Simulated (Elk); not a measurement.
# E(M) of NbTe2, part 2 of 2

Aim: the energy of NbTe2 as a function of its total spin moment.

Elk 11.2.3 (patched build); PBE; all-electron APW+lo, Dirac cores, scalar-relativistic bands.

So far. Step 2 (Unconstrained state): After 43 cycles the seed has died away: no moment is left. Step 3 (Moment fixed at 0 μB): Its energy is that of the free run within the threshold.

## (4) Moment fixed at 0.075 μB

Contents of elk.in:

```
tasks
  1

xctype
  20

rgkmax
  8.0

nempty
  14

swidth
  0.003

reducebf
  0.6

epsengy
  1e-05

maxscl
  120

lmaxi
  2

spinpol
  .true.

fsmtype
  1

momfix
  0.000000 0.000000 -0.075000

taufsm
  0.02

sppath
  './'

avec
  7.03065816638 0.00000000000 0.00000000000
  -3.51532908329 6.08872857734 0.00000000000
  0.00000000000 0.00000000000 13.50826589112

atoms
  2
  'Nb.in'
  1
  0.0000000000 0.0000000000 0.0000000000   0.000000 0.000000 -0.000100
  'Te.in'
  2
  0.6666666700 0.3333333300 0.7456322300   0.000000 0.000000 0.000000
  0.3333333300 0.6666666700 0.2543677700   0.000000 0.000000 0.000000

ngridk
  6 6 6
```

Started as:

```
$ OMP_NUM_THREADS=2 elk
```

Numbers of over 12 decimals in the logs are rounded to 6 here.

The program printed:

```text
Warning(gndstate): core states of species 2 leak from the muffin-tin :   0.4018020275E-03

--- INFO.OUT ---
┌─────────────────────────┐
│ Elk code version 11.2.3 │
└─────────────────────────┘

All units are atomic (Hartree, Bohr, etc.)

┌──────────────────────────────────────────┐
│ Ground-state run resuming from STATE.OUT │
└──────────────────────────────────────────┘

Lattice vectors :
   7.030658166       0.000000000       0.000000000
  -3.515329083       6.088728577       0.000000000
   0.000000000       0.000000000       13.50826589
[...]
error                       :   0.1468687752E-02

Moments :
 interstitial                :  -0.1792120339E-01
 muffin-tins
  species : 1 (Nb)
   atom 1                    :  -0.5632424204E-01
  species : 2 (Te)
   atom 1                    :  -0.3939901682E-03
   atom 2                    :  -0.3939901682E-03
 total in muffin-tins        :  -0.5711222237E-01
 total moment                :  -0.7503342577E-01

FSM global effective field   :   0.3353973553E-03

┌──────────────────────────────┐
│ Self-consistent loop stopped │
└──────────────────────────────┘

Warning : core states of species 2 leak from the muffin-tin :   0.4018020275E-03

Wrote STATE.OUT

[key lines of the parts left out:]
total energy                :     -17414.336350588
```

The job ended after 2.7 min (2 threads of Arm Neoverse V2, shared host; peak memory 0.2 GiB; 5.3 min of CPU time).

Read from the output:

* magnetization: -0.07503 μB

Its energy is that of the free run within the threshold.

## (5) Moment fixed at 0.6 μB

Changes to elk.in since step 4:

```diff
@@ -34,3 +34,3 @@
 momfix
-  0.000000 0.000000 -0.075000
+  0.000000 0.000000 -0.600000
```

Started as:

```
$ OMP_NUM_THREADS=2 elk
```

The program printed:

```text
Warning(gndstate): core states of species 2 leak from the muffin-tin :   0.4019250813E-03

--- INFO.OUT ---
┌─────────────────────────┐
│ Elk code version 11.2.3 │
└─────────────────────────┘

All units are atomic (Hartree, Bohr, etc.)

┌──────────────────────────────────────────┐
│ Ground-state run resuming from STATE.OUT │
└──────────────────────────────────────────┘

Lattice vectors :
   7.030658166       0.000000000       0.000000000
  -3.515329083       6.088728577       0.000000000
   0.000000000       0.000000000       13.50826589
[...]
error                       :   0.1463774960E-02

Moments :
 interstitial                :  -0.1454813663
 muffin-tins
  species : 1 (Nb)
   atom 1                    :  -0.4364953758
  species : 2 (Te)
   atom 1                    :  -0.9011671901E-02
   atom 2                    :  -0.9011671901E-02
 total in muffin-tins        :  -0.4545187196
 total moment                :  -0.6000000859

FSM global effective field   :   0.7557559355E-02

┌──────────────────────────────┐
│ Self-consistent loop stopped │
└──────────────────────────────┘

Warning : core states of species 2 leak from the muffin-tin :   0.4019250813E-03

Wrote STATE.OUT

[key lines of the parts left out:]
total energy                :     -17414.334937522
```

Elapsed: 3.5 min, on 2 threads; peak memory 0.2 GiB; 6.9 min of CPU time.

This step gave:

| Quantity | Value |
| --- | --- |
| magnetization | -0.6 μB |

It lies 38.7 meV a cell above the free run.

## (6) Another try

An input with a fault is tried, to see how the program answers.

Contents of elk.in:

```
tasks
  0

xctype
  20

rgkmax
  8.0

nempty
  14

swidth
  0.003

reducebf
  0.6

epsengy
  1e-05

maxscl
  75

lmaxi
  2

spinpol
  .true.

sppath
  './'

avec
  7.03065816638 0.00000000000 0.00000000000
  -3.51532908329 6.08872857734 0.00000000000
  0.00000000000 0.00000000000 13.50826589112

atoms
  2
  'Nb.in'
  1
  0.0000000000 0.0000000000 0.0000000000   0.000000 0.000000 0.000000
  'Te.in'
  2
  0.6666666700 0.3333333300 0.7456322300   0.000000 0.000000 0.000000
  0.3333333300 0.6666666700 0.2543677700   0.000000 0.000000 0.000000

ngridk
  6 6 6
```

Started as:

```
$ OMP_NUM_THREADS=2 elk
```

The program printed:

```text
Warning(gndstate): core states of species 2 leak from the muffin-tin :   0.4018003793E-03

--- INFO.OUT ---
┌─────────────────────────┐
│ Elk code version 11.2.3 │
└─────────────────────────┘

All units are atomic (Hartree, Bohr, etc.)

┌─────────────────────────────────────────────────┐
│ Ground-state run starting from atomic densities │
└─────────────────────────────────────────────────┘

Lattice vectors :
   7.030658166       0.000000000       0.000000000
  -3.515329083       6.088728577       0.000000000
   0.000000000       0.000000000       13.50826589

Species : 1 (Nb)
 parameters loaded from : Nb.in
 name : niobium
 nuclear charge    :   -41.00000000
 electronic charge :    41.00000000
 atomic mass :    169357.9704
 muffin-tin radius :    2.600000000
 number of radial points in muffin-tin :   1193
 inner part over the whole radius :   0.9932322271E-02
 number on inner part of muffin-tin    :    848
 approximate nuclear radius :   0.8268951942E-04
 number of mesh points to nuclear radius :    418
 atomic positions (lattice), magnetic fields (Cartesian) :
  1 :   0.00000000  0.00000000  0.00000000    0.00000000  0.00000000  0.00000000

Species : 2 (Te)
 parameters loaded from : Te.in
 name : tellurium
 nuclear charge    :   -52.00000000
 electronic charge :    52.00000000
 atomic mass :    232600.5708
 muffin-tin radius :    2.600000000
 number of radial points in muffin-tin :   1193
 inner part over the whole radius :   0.9992174838E-02
 number on inner part of muffin-tin    :    851
 approximate nuclear radius :   0.8944870508E-04
 number of mesh points to nuclear radius :    430
 atomic positions (lattice), magnetic fields (Cartesian) :
  1 :  -0.33333333  0.33333333 -0.25436777    0.00000000  0.00000000  0.00000000
  2 :   0.33333333 -0.33333333  0.25436777    0.00000000  0.00000000  0.00000000

Total number of atoms per unit cell :    3
Total muffin-tin volume :    220.8665299
 ratio of muffin-tin to unit cell volume :   0.3819510515

Spin treatment :
 spin-polarised
 global magnetic field (Cartesian) :    0.000000000       0.000000000       0.000000000
 collinear magnetisation in z-direction

Number of Bravais lattice symmetries :   24
Number of crystal symmetries         :   12
Crystal has inversion symmetry
Real symmetric eigensolver will be used

k-point grid :      6     6     6
k-point offset :    0.000000000       0.000000000       0.000000000
k-point set is reduced with full crystal symmetry group
Total number of k-points :       34

Muffin-tin radius times maximum |G+k| :    8.000000000
 using average radius
Maximum |G+k| for APW functions       :    3.076923077
Maximum (1/2)|G+k|²                   :    4.733727811
Maximum |G| for potential and density :    12.00000000
Constant for pseudocharge density :    8
 order of it for each species :   15  15
 order of it for pair densities of each species (exact exchange by exxq0 0: 15) :   13  13
Radial integration step length :    1

G-vector grid sizes :     27    27    54
Number of G-vectors :    16893

Maximum angular momentum used for
 APW functions            :    8
 outer part of muffin-tin :    6
 inner part of muffin-tin :    2

Number of empty states         :     42
Total number of valence states :    130
Total number of core states    :    100

Third-order local-orbitals added for an l without core states : T
Total number of local-orbitals :     48

Exchange-correlation functional :     20     0     0
 Perdew-Burke-Ernzerhof, Phys. Rev. Lett. 77, 3865 (1996)
 gradient requirement :    1
 generalised gradient approximation (GGA)

Smearing type :    3
 Fermi-Dirac
Smearing width :   0.3000000000E-02
Effective electronic temperature (K) :    947.3250744

Mixing type :    3
 Broyden mixing, J. Phys. A: Math. Gen. 17, L317 (1984)

Kohn-Sham potential initialised from atomic data

┌──────────────────────────────┐
│ Self-consistent loop started │
└──────────────────────────────┘

[... earlier loops left out ...]

┌──────────────────┐
│ Loop number : 19 │
└──────────────────┘

Energies :
 Fermi                       :     0.247121
 sum of occupied eigenvalues :     -10525.240006209
 electron kinetic            :      18329.856960635
 core electron kinetic       :      17912.580276697
 Coulomb                     :     -35272.752100316
 Coulomb potential           :     -28239.953849476
 nuclear-nuclear             :     -1644.7295452973
 electron-nuclear            :     -39048.222863204
 Hartree                     :      5420.2003081849
 Madelung                    :     -21152.775175578
 xc potential                :     -615.14311736883
 xc effective B-field        :    -0.64702516332312E-28
 external B-field            :      0.000000
 exchange                    :     -463.67527553304
 correlation                 :     -7.764057
 electron entropic           :    -0.18864791586945E-02
 total energy                :     -17414.336359124
 (external B-field energy excluded from total)

Density of states at Fermi energy :    69.18336771
 (states/Hartree/unit cell)

Estimated indirect band gap :   0.1269727382E-02
 from k-point 26 to k-point 8
Estimated direct band gap   :   0.1678077782E-02
 at k-point 8

Charges :
 core                        :    100.0000000
 valence                     :    45.00000000
 interstitial                :    5.841615694
 muffin-tins (core leakage)
  species : 1 (Nb)
   atom 1                    :    39.12426497     (  0.5965217227E-06)
  species : 2 (Te)
   atom 1                    :    50.01705967     (  0.4018003793E-03)
   atom 2                    :    50.01705967     (  0.4018003793E-03)
 total in muffin-tins        :    139.1583843
 total calculated charge     :    144.9985313
 total charge                :    145.0000000
 error                       :   0.1468747657E-02

Moments :
 interstitial                :  -0.1281073079E-13
 muffin-tins
  species : 1 (Nb)
   atom 1                    :  -0.4384880258E-13
  species : 2 (Te)
   atom 1                    :   0.2475219715E-14
   atom 2                    :   0.2475219715E-14
 total in muffin-tins        :  -0.3889836315E-13
 total moment                :  -0.5170909394E-13

┌──────────────────────────────┐
│ Self-consistent loop stopped │
└──────────────────────────────┘

Warning : core states of species 2 leak from the muffin-tin :   0.4018003793E-03

Wrote STATE.OUT
```

Wall time 2.8 min (2 threads); peak memory 0.21 GiB; 5.6 min of CPU time.

The fault was no seed field for a magnet. It left little mark here: the run ends within 10 meV of the first one.

## (7) The curve

In all 9 moments were held (0, 0.075, 0.15, 0.225, 0.3, 0.375, 0.45, 0.525, 0.6 μB), each run going on from a saved state. The curve holds those that converged and the free run; sizes are given without sign.

Table of energy over the lowest by total spin moment:

```tsv
total spin moment (μB a cell)	energy over the lowest (meV a cell)
0.000	0
0.075	0.267
0.150	1.27
0.225	3.14
0.300	6.07
0.375	10.4
0.450	16.4
0.525	25.5
0.600	38.7
```

Table of slope dE/dM read from the holding field by total spin moment:

```tsv
total spin moment (μB a cell)	slope dE/dM read from the holding field (meV/μB)
0.000	-0.0156
0.075	9.13
0.150	19.2
0.225	31.4
0.300	46.8
0.375	67.2
0.450	96.1
0.525	142
0.600	206
```

## (8) Outcome

| Property | Result |
| --- | --- |
| lowest point | zero moment |
| E/M² at 0.23 μB | 62 meV/μB² |

**Reading.** The minimum lies at zero moment: the crystal stays non-magnetic, and the energy has risen by 38.7 meV at 0.6 μB. No other minimum shows on the points computed. The field's energy is not in the curve. With a GGA and lmaxo under 10 this build's totals carry angular errors that reach some ten meV an atom in oxides, so smaller differences are in doubt.

[Logs and program files are shortened in this print: banners, set-up blocks, solver, clock and traceback lines can be left out without a mark of their own.]

[Logs are printed without paths, hosts, clocks, repeated set-up lines and the standing remarks that a program may print on its own settings, such as how far it seeks lower states.]

[Hosts, paths, dates, database ids (printed as entryN), source tags and the programs' standing remarks are cut or masked in the printed files.]

[Where a cell is said to come from a database of computed structures, the database is the Materials Project.]
